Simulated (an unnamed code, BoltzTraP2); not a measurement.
# Band extrema and thermoelectric coefficients of VO2F, part 2 of 4

How do electrons and holes move in VO2F? Find the band edges, their curvature and the transport coefficients against doping.

unnamed code; DFT PBEsol, scalar-relativistic, plane waves, PAW.

So far, gap on the ground-state mesh (eV): step 2 (a first look on a coarse mesh) 2.38; step 3 (relaxing cell and atoms, k-mesh 6×6×6) 2.63; step 4 (relaxing cell and atoms, k-mesh 8×8×6, smearing width 0.02 eV) 2.60.

### 5. Tighter thresholds

The runs that follow take small differences, which need a base closer to rest than an ordinary relaxation gives.

The input, input.yaml:

```yaml
crystal:
  lattice:
    - [5.5800564338, -1.5621494809, -0.1391753726]
    - [5.5800564338, 1.5621494809, -0.1391753726]
    - [-1.6301686192, 0.0, 3.8792974716]
  atoms:
    - { symbol: V, position: [0.0121667187, 0.0121667187, 0.0365132164] }
    - { symbol: O, position: [0.0104355267, 0.0104355267, 0.4114059788] }
    - { symbol: O, position: [0.5833660266, 0.5833660266, 1.0096189598] }
    - { symbol: F, position: [0.8472947281, 0.8472947281, 0.7602708449] }
kpoints:
  mp_grid: { grid: [8, 8, 6] }
hamiltonian:
  xc: pbesol
scf:
  occupations: { method: fixed }
output:
  forces: true
  stress: true
  eigenvalues: true
relax:
  adjacent_minimum: "off"
  f_tol: 0.001
  max_steps: 60
  cell: { stress_tol: 0.01 }
```

Started as:

```
$ dft run input.yaml --threads 2 --pin off --max-ram 5120MiB --backend cpu --events-out ev --progress --plain --runs-dir out
```

Numbers of over 12 decimals in the logs are rounded to 6 here.

What it wrote:

```text
[...]
Crystal: 4 atoms, lattice volume = 66.922 Å³
Basis set: ecut = 420 eV, 1295 PW (Γ), exchange–correlation on 80×80×60 points (8 copies of the dense FFT grid, shifted against one another)
Bands: 20, of which v1, the nominal top of the filled ones, is band 16 counted from 1 (15 counted from 0)
Symmetry: 2 space group operations
[...]
k-points: 114 of 384 (time reversal used)
[...]
--- Relaxed structure (24 steps of the walk, 22 accepted, 10 SCFs on fresh bases) ---
[...]
cell:  # Å, volume = 67.2819 Å³
    - [5.672637, -1.562140, -0.204961]
    - [5.672637, 1.562140, -0.204961]
    - [-1.703484, 0.0, 3.857870]
  atoms:
    - { symbol: V, position: [0.012113, 0.012113, 0.038846] }
    - { symbol: O, position: [0.010600, 0.010600, 0.412947] }
    - { symbol: O, position: [0.582820, 0.582820, 1.016862] }
    - { symbol: F, position: [0.847729, 0.847729, 0.749155] }
[key lines of the parts left out:]
SCF converged after 8 iterations
Free energy (F): -4809.139839 eV
Fermi energy:    0.562853 eV
P = ⅓ Tr σ = 0.0002 GPa (0.002 kbar)
```

Wall time 2.3 min (2 threads of Intel Xeon 6975P-C (Granite Rapids), shared host); peak memory 0.56 GiB.

Relaxation path (22 of 34):

```csv
step,energy less that of the first step (eV),largest force component (eV/Å),pressure (GPa),volume (Å³)
1,0.0000,0.0035,0.00,66.92
3,0.0001,0.0017,0.00,66.96
4,0.0001,0.0010,0.00,66.96
6*,-0.0001,0.0002,0.00,66.95
7,-0.0001,0.0098,0.03,66.95
9,-0.0001,0.0013,0.01,66.96
10,-0.0001,0.0021,0.01,66.97
12,0.0000,0.0004,0.00,66.98
14,-0.0002,0.0022,0.00,67.00
15,0.0022,0.4110,-0.36,67.03
17,-0.0001,0.0008,0.00,67.01
18*,-0.0003,0.0008,0.01,67.01
20,-0.0002,0.0004,0.00,67.04
21*,-0.0003,0.0004,0.00,67.04
23,-0.0001,0.0006,0.00,67.09
25,-0.0002,0.0007,0.00,67.13
26*,-0.0004,0.0006,0.00,67.13
28*,-0.0004,0.0008,0.00,67.17
29,-0.0003,0.0006,0.00,67.21
31,-0.0002,0.0005,0.00,67.25
32*,-0.0004,0.0004,0.00,67.25
34*,-0.0004,0.0003,0.00,67.28
```

Relaxation steps marked * repeat the geometry before them on a plane-wave basis chosen anew for their cell, so energy and pressure can jump there. Other such steps can lie between the rows shown. Relaxation steps 8, 15 were tried and not accepted.

The run keeps the 2 symmetry operations that it works with, so distortions that break them were not tested.

```csv
cell as run,before,after,change
a (Å),5.796,5.887,+1.6 %
b (Å),5.796,5.887,+1.6 %
c (Å),4.208,4.217,+0.2 %
α (°),113.27,114.90,+1.4 %
β (°),113.27,114.90,+1.4 %
γ (°),31.27,30.77,-1.6 %
volume (Å³/atom),16.73,16.82,+0.5 %
```

The atoms that moved most (Å, as changes of fractional coordinates times the final cell):

```csv
atom,dx,dy,dz,length
F4,0.024,0.000,-0.043,0.049
O3,-0.019,0.000,0.028,0.034
V1,-0.005,0.000,0.009,0.010
O2,-0.001,0.000,0.006,0.006
```

The relaxed structure:

```xyz
4
Lattice="5.6726 -1.5621 -0.2050 5.6726 1.5621 -0.2050 -1.7035 0.0000 3.8579" Properties=species:S:1:pos:R:3 pbc="T T T"
V     0.0713    0.0000    0.1449
O    -0.5832    0.0000    1.5887
O     4.8800    0.0000    3.6840
F     8.3415    0.0000    2.5426
```

This step gave:

| Item | Value |
| --- | --- |
| free energy | -4809.1398 eV |
| pressure | 2.08e-4 GPa |
| energy per atom | -1202.2850 eV |
| volume per atom | 16.82 Å³ |
| gap on the ground-state mesh | 2.604 eV |
| direct gap on the ground-state mesh | 2.993 eV |

The cell grew by 0.5 % in volume. First to last step the energy falls by 0.000 eV, across changes of basis; the largest move, 0.049 Å, is that of F4.

### 6. Band mesh and path

A mesh of 10×10×8 points at fixed density shows where the extrema lie and feeds the interpolation.

The input, input.yaml:

```yaml
crystal:
  lattice:
    - [5.6726371551, -1.5621403077, -0.2049608502]
    - [5.6726371551, 1.5621403077, -0.2049608502]
    - [-1.7034843191, 0.0, 3.857870412]
  atoms:
    - { symbol: V, position: [0.0121129228, 0.0121129228, 0.03884557] }
    - { symbol: O, position: [0.0106002526, 0.0106002526, 0.4129466245] }
    - { symbol: O, position: [0.5828204921, 0.5828204921, 1.0168619604] }
    - { symbol: F, position: [0.8477293326, 0.8477293326, 0.749154845] }
kpoints:
  mp_grid: { grid: [8, 8, 6] }
  band_path:
    path:
      - [[0.0, 0.0, 0.0], [0.27339584, -0.27339584, 0.0]]
      - [[0.72660416, 0.27339584, 0.0], [0.5, 0.5, 0.0], [0.0, 0.0, 0.0], [0.0, 0.0, 0.5], [0.24589189, -0.24589189, 0.5]]
      - [[-0.24589189, -0.75410811, 0.5], [-0.5, -0.5, 0.5], [0.0, 0.0, 0.0]]
      - [[0.0, -0.5, 0.5], [0.0, 0.0, 0.0], [0.5, 0.0, 0.0]]
    npoints: 8
hamiltonian:
  xc: pbesol
scf:
  occupations: { method: gaussian, width: 0.01 }
  n_extra_bands: 10
output:
  eigenvalues: true
  boltztrap: { nscf_kmesh: [10, 10, 8] }
checkpoint:
  read: start.run
  write: ck
  compress: false
  write_wavefunctions: false
  write_every: 100000
```

What it wrote:

```text
Warning: checkpoint.read: basis.xc_grid differs: saved 2, current 1 (points along each axis for each point of the dense box; where the key is left out runs that use forces, runs that use the stress, dielectric runs by a finite field, finite-displacement phonons, runs of phonons.displacement_patterns under a GGA or a meta-GGA, phonons by method: dfpt, dielectric runs by the response, runs on support functions, runs on [...]
[...]
Crystal: 4 atoms, lattice volume = 67.282 Å³
Basis set: ecut = 420 eV, 1305 PW (Γ)
Bands: 26, of which v1, the nominal top of the filled ones, is band 16 counted from 1 (15 counted from 0)
Symmetry: 2 space group operations
[...]
k-points: 114 of 384 (time reversal used)
[...]
SCF iter   1: F=—  HF=-4809.140019 eV  |F-HF|=—  |Δ(HF+E_count)|=         —  Δρ=1.32e-6  dr2=6.49e-10  ethr=9.07e-8  ⟨swp⟩=3.0  Hψ=21595  notcnv=0
eigensolver tolerance schedule: the retry pair's looser diagonalisation over-reported the residual by 44764.80 of it (diagonalisation noise at an unbounded share of the residual, at the tolerance the schedule requests for it); recorded, not acted on — ethr = c·dr2/N_el stays at c = 1.0e-1
[...]
SCF iter   2: F=-4809.140019 eV  HF=-4809.140019 eV  |F-HF|=6.20e-10  |Δ(HF+E_count)|=   6.29e-9  Δρ=8.47e-7  dr2=3.79e-10  ethr=2.03e-12  ⟨swp⟩=4.6  Hψ=8599  notcnv=0
SCF 1 converged in 2 iterations: F = -4809.140019 eV  dr2 = 3.79e-10
[...]
NSCF: frozen V_eff on 76 k-points
[...]
SCF converged after 2 iterations
Free energy (F): -4809.140019 eV
[...]
Internal energy: -4809.140019 eV  (E = F + TS)
E sigma→0 (E₀):  -4809.140019 eV
Fermi energy:    1.864645 eV
[...]
--- Band table (eV; the first three rows and the last of 114) ---
  k-point 0: bands = [... 12 lower, -1.5850, -1.0779, -0.5261, -0.4823, 3.6198, 4.2251, 5.7935, 6.3737, ... 6 higher]
  k-point 1: bands = [... 12 lower, -1.8363, -0.8848, -0.5229, -0.1933, 3.7099, 4.2656, 5.8188, 6.5330, ... 6 higher]
  k-point 2: bands = [... 12 lower, -1.8840, -0.7645, -0.5189, 0.1336, 3.8928, 4.3418, 5.9009, 6.5321, ... 6 higher]
  k-point 113: bands = [... 12 lower, -1.9116, -0.8242, -0.5001, 0.2272, 3.9895, 4.4375, 5.8277, 6.5097, ... 6 higher]
```

Run time: 9.2 s. Hardware: 2 threads; peak memory 0.52 GiB; 18 s of CPU time.

This step gave:

- free energy: -4809.1400 eV

Electronic bands along the path, in eV, zero at the Fermi level of the run; v1 is the highest filled band, c1 the lowest empty one:

```csv
point,v4,v3,v2,v1,c1,c2,c3,c4
Γ,-3.45,-2.94,-2.39,-2.35,1.75,2.36,3.93,4.51
halfway,-3.31,-2.86,-2.77,-2.26,1.88,2.17,3.16,3.59
C,-2.74,-2.62,-2.57,-2.24,1.36,1.65,3.03,3.25
jump to C2,-2.74,-2.62,-2.57,-2.24,1.36,1.65,3.03,3.25
halfway,-3.42,-2.87,-2.73,-2.16,1.92,2.22,3.51,3.69
Y2,-3.45,-2.84,-2.40,-2.23,1.75,2.32,3.93,4.55
halfway,-3.45,-2.89,-2.40,-2.29,1.75,2.34,3.92,4.53
Γ,-3.45,-2.94,-2.39,-2.35,1.75,2.36,3.93,4.51
halfway,-3.73,-2.67,-2.38,-1.87,1.94,2.44,3.99,4.68
M2,-3.76,-2.61,-2.38,-1.62,2.12,2.52,4.08,4.65
halfway,-3.45,-3.06,-2.34,-1.30,2.14,2.31,3.42,3.66
D,-3.93,-2.41,-2.26,-1.45,1.55,1.72,3.00,3.34
jump to D2,-3.93,-2.41,-2.26,-1.45,1.55,1.72,3.00,3.34
halfway,-3.48,-3.20,-2.37,-1.31,2.15,2.29,3.38,3.60
A,-3.78,-2.69,-2.37,-1.64,2.12,2.57,3.96,4.64
halfway,-3.73,-2.73,-2.38,-1.89,1.94,2.47,3.95,4.68
Γ,-3.45,-2.94,-2.39,-2.35,1.75,2.36,3.93,4.51
jump to L2,-3.92,-2.44,-2.25,-1.45,1.54,1.73,3.00,3.34
halfway,-3.46,-3.10,-2.51,-1.69,2.03,2.26,3.37,3.62
Γ,-3.45,-2.94,-2.39,-2.35,1.75,2.36,3.93,4.51
halfway,-3.42,-2.87,-2.77,-2.23,1.91,2.19,3.35,3.63
V2,-2.73,-2.63,-2.58,-2.19,1.30,1.60,3.08,3.21
```

On this path the gap is indirect, 2.60 eV, with the valence top between M2 and D and the conduction bottom at V2. The least direct gap is 2.99 eV.

### 7. Locating the extrema

An extremum need not lie on a mesh point. Small steps around each candidate give slope and curvature, and a Newton step moves towards the true extremum.

input.yaml, the sections that differ from step 6:

```yaml
kpoints:
  mp_grid: { grid: [8, 8, 6] }
output:
  eigenvalues: true
  eigenstates:
    kpoints:
      - [0.1, -0.1, -0.5]
      - [0.19345131, -0.00654869, -0.528063286]
      - [0.074265222, -0.074265222, -0.5]
      - [0.096623465, -0.103376535, -0.436445248]
      - [0.147882819, -0.015722709, -0.51984374]
      - [0.184277291, -0.052117181, -0.51984374]
      - [0.163692484, -0.036307516, -0.474903744]
      - [0.168467626, -0.031532374, -0.564783736]
      - [0.079415193, -0.084190335, -0.455060004]
      - [0.084190335, -0.079415193, -0.544939996]
      - [0.00654869, -0.19345131, -0.471936714]
      - [0.125734778, -0.125734778, -0.5]
      - [0.103376535, -0.096623465, -0.563554752]
      - [0.052117181, -0.184277291, -0.48015626]
      - [0.015722709, -0.147882819, -0.48015626]
      - [0.036307516, -0.163692484, -0.525096256]
      - [0.031532374, -0.168467626, -0.435216264]
      - [0.120584807, -0.115809665, -0.544939996]
      - [0.115809665, -0.120584807, -0.455060004]
# crystal, hamiltonian, scf, checkpoint: as in step 6
```

What it wrote:

```text
[...]
Crystal: 4 atoms, lattice volume = 67.282 Å³
Basis set: ecut = 420 eV, 1305 PW (Γ)
Bands: 26, of which v1, the nominal top of the filled ones, is band 16 counted from 1 (15 counted from 0)
Symmetry: 2 space group operations
[...]
k-points: 114 of 384 (time reversal used)
[...]
SCF iter   2: F=-4809.140019 eV  HF=-4809.140019 eV  |F-HF|=6.20e-10  |Δ(HF+E_count)|=   6.29e-9  Δρ=8.47e-7  dr2=3.79e-10  ethr=2.03e-12  ⟨swp⟩=4.6  Hψ=8599  notcnv=0
SCF 1 converged in 2 iterations: F = -4809.140019 eV  dr2 = 3.79e-10
[...]
SCF converged after 2 iterations
Free energy (F): -4809.140019 eV
[...]
Internal energy: -4809.140019 eV  (E = F + TS)
E sigma→0 (E₀):  -4809.140019 eV
Fermi energy:    1.864645 eV
[...]
--- Band table (eV; the first three rows and the last of 114) ---
  k-point 0: bands = [... 12 lower, -1.5850, -1.0779, -0.5261, -0.4823, 3.6198, 4.2251, 5.7935, 6.3737, ... 6 higher]
  k-point 1: bands = [... 12 lower, -1.8363, -0.8848, -0.5229, -0.1933, 3.7099, 4.2656, 5.8188, 6.5330, ... 6 higher]
  k-point 2: bands = [... 12 lower, -1.8840, -0.7645, -0.5189, 0.1336, 3.8928, 4.3418, 5.9009, 6.5321, ... 6 higher]
  k-point 113: bands = [... 12 lower, -1.9116, -0.8242, -0.5001, 0.2272, 3.9895, 4.4375, 5.8277, 6.5097, ... 6 higher]
```

It took 3.7 s on 2 threads; peak memory 0.51 GiB; 7.2 s of CPU time.

### 8. Locating the extrema

input.yaml, the sections that differ from step 7:

```yaml
output:
  eigenvalues: true
  eigenstates:
    kpoints:
      - [0.118502399, -0.118502399, -0.5]
      - [0.149652835, -0.087351962, -0.509354429]
      - [0.109924139, -0.109924139, -0.5]
      - [0.117376887, -0.11962791, -0.478815083]
      - [0.134463338, -0.090409968, -0.50661458]
      - [0.146594829, -0.102541459, -0.50661458]
      - [0.139733227, -0.097271571, -0.491634581]
      - [0.141324941, -0.095679857, -0.521594579]
      - [0.111640796, -0.11323251, -0.485020001]
      - [0.11323251, -0.111640796, -0.514979999]
      - [0.087351962, -0.149652835, -0.490645571]
      - [0.127080658, -0.127080658, -0.5]
      - [0.11962791, -0.117376887, -0.521184917]
      - [0.102541459, -0.146594829, -0.49338542]
      - [0.090409968, -0.134463338, -0.49338542]
      - [0.097271571, -0.139733227, -0.508365419]
      - [0.095679857, -0.141324941, -0.478405421]
      - [0.125364001, -0.123772287, -0.514979999]
      - [0.123772287, -0.125364001, -0.485020001]
# crystal, kpoints, hamiltonian, scf, checkpoint: as in step 7
```

What it wrote:

```text
[...]
Crystal: 4 atoms, lattice volume = 67.282 Å³
Basis set: ecut = 420 eV, 1305 PW (Γ)
Bands: 26, of which v1, the nominal top of the filled ones, is band 16 counted from 1 (15 counted from 0)
Symmetry: 2 space group operations
[...]
k-points: 114 of 384 (time reversal used)
[...]
--- Band table (eV; the first three rows and the last of 114) ---
  k-point 0: bands = [... 12 lower, -1.5850, -1.0779, -0.5261, -0.4823, 3.6198, 4.2251, 5.7935, 6.3737, ... 6 higher]
  k-point 1: bands = [... 12 lower, -1.8363, -0.8848, -0.5229, -0.1933, 3.7099, 4.2656, 5.8188, 6.5330, ... 6 higher]
  k-point 2: bands = [... 12 lower, -1.8840, -0.7645, -0.5189, 0.1336, 3.8928, 4.3418, 5.9009, 6.5321, ... 6 higher]
  k-point 113: bands = [... 12 lower, -1.9116, -0.8242, -0.5001, 0.2272, 3.9895, 4.4375, 5.8277, 6.5097, ... 6 higher]
[key lines of the parts left out:]
SCF converged after 2 iterations
Free energy (F): -4809.140019 eV
Fermi energy:    1.864645 eV
```

It took 3.6 s on 2 threads; peak memory 0.52 GiB.

### 9. Effective masses

Central differences along 13 directions give the curvature at each extremum. Two step lengths are used, which the caption names.

input.yaml, the sections that differ from step 8:

```yaml
output:
  eigenvalues: true
  eigenstates:
    kpoints:
      - [0.0, -0.5, 0.0]
      - [0.007222626, -0.492777374, -0.002168944]
      - [-0.001988979, -0.498011021, 0.0]
      - [-0.000260964, -0.500260964, 0.004911993]
      - [0.003700747, -0.493486412, -0.001533675]
      - [0.006513588, -0.496299253, -0.001533675]
      - [0.004922638, -0.495077362, 0.001939629]
      - [0.005291697, -0.494708303, -0.005006978]
      [... 151 more points cut here ...]
# crystal, kpoints, hamiltonian, scf, checkpoint: as in step 8
```

What it wrote:

```text
[...]
Crystal: 4 atoms, lattice volume = 67.282 Å³
Basis set: ecut = 420 eV, 1305 PW (Γ)
Bands: 26, of which v1, the nominal top of the filled ones, is band 16 counted from 1 (15 counted from 0)
Symmetry: 2 space group operations
[...]
k-points: 114 of 384 (time reversal used)
[...]
SCF iter   2: F=-4809.140019 eV  HF=-4809.140019 eV  |F-HF|=6.20e-10  |Δ(HF+E_count)|=   6.29e-9  Δρ=8.47e-7  dr2=3.79e-10  ethr=2.03e-12  ⟨swp⟩=4.6  Hψ=8599  notcnv=0
SCF 1 converged in 2 iterations: F = -4809.140019 eV  dr2 = 3.79e-10
[...]
SCF converged after 2 iterations
Free energy (F): -4809.140019 eV
[...]
Internal energy: -4809.140019 eV  (E = F + TS)
E sigma→0 (E₀):  -4809.140019 eV
Fermi energy:    1.864645 eV
[...]
--- Band table (eV; the first three rows and the last of 114) ---
  k-point 0: bands = [... 12 lower, -1.5850, -1.0779, -0.5261, -0.4823, 3.6198, 4.2251, 5.7935, 6.3737, ... 6 higher]
  k-point 1: bands = [... 12 lower, -1.8363, -0.8848, -0.5229, -0.1933, 3.7099, 4.2656, 5.8188, 6.5330, ... 6 higher]
  k-point 2: bands = [... 12 lower, -1.8840, -0.7645, -0.5189, 0.1336, 3.8928, 4.3418, 5.9009, 6.5321, ... 6 higher]
  k-point 113: bands = [... 12 lower, -1.9116, -0.8242, -0.5001, 0.2272, 3.9895, 4.4375, 5.8277, 6.5097, ... 6 higher]
```

Elapsed: 7 s, on 2 threads; peak memory 0.51 GiB; 14 s of CPU time.

This step gave:

```yaml
gap: 2.602 eV
least_direct_gap_at_the_extrema: 3.448 eV
```

Principal masses from central differences at 0.008 and 0.03 1/Å; none where several bands meet, where no mass tensor could be fitted or where the gap at the point is too small for a parabola. Band extrema:

```csv
band,point,k1,k2,k3,valleys in the zone,degeneracy,E - E_VBM (eV),direct gap there (eV),m1 (m_e),m2 (m_e),m3 (m_e),DOS mass of one valley (m_e),conductivity mass (m_e),non-parabolicity (1/eV)
conduction,V,0,-0.5,0,2,1,2.602,3.495,0.647,2.68,48.8,4.39,1.55,-
conduction,Y_2,-0.5,-0.5,0,1,1,3.053,3.982,-,-,-,-,-,-
valence,"(0.12,-0.12,-0.5)",0.1192,-0.1192,-0.5,2,1,0,3.448,-,-,-,-,-,-
```

Cartesian directions of the cell. Directional masses, by row:

```csv
band,point,branch from the edge,offset from the edge (eV),m along 100 (m_e),m along 010 (m_e),m along 001 (m_e),m along 110 (m_e),m along 101 (m_e),m along 011 (m_e),m along 111 (m_e)
conduction,V,1,0,13.4,0.649,3.11,1.35,13.7,1.08,1.95
conduction,Y_2,1,0,15.3,4.33,2.79,6.54,17.8,3.37,8.34
valence,"(0.12,-0.12,-0.5)",1,0,7.78,1.84,1.57,2.97,8.74,1.7,3.9
```

The refined gap is 2.602 eV, within a few meV of the value on the ground-state mesh.

(Continued in part 3 of 4.)

[Launcher and loader lines and one remark on files are left out of these logs.]

[Logs are printed without paths, hosts, clocks, repeated set-up lines and the standing remarks that a program may print on its own settings, such as how far it seeks lower states.]

[Hosts, paths, dates, database ids (printed as entryN), source tags and the programs' standing remarks are cut or masked in the printed files.]
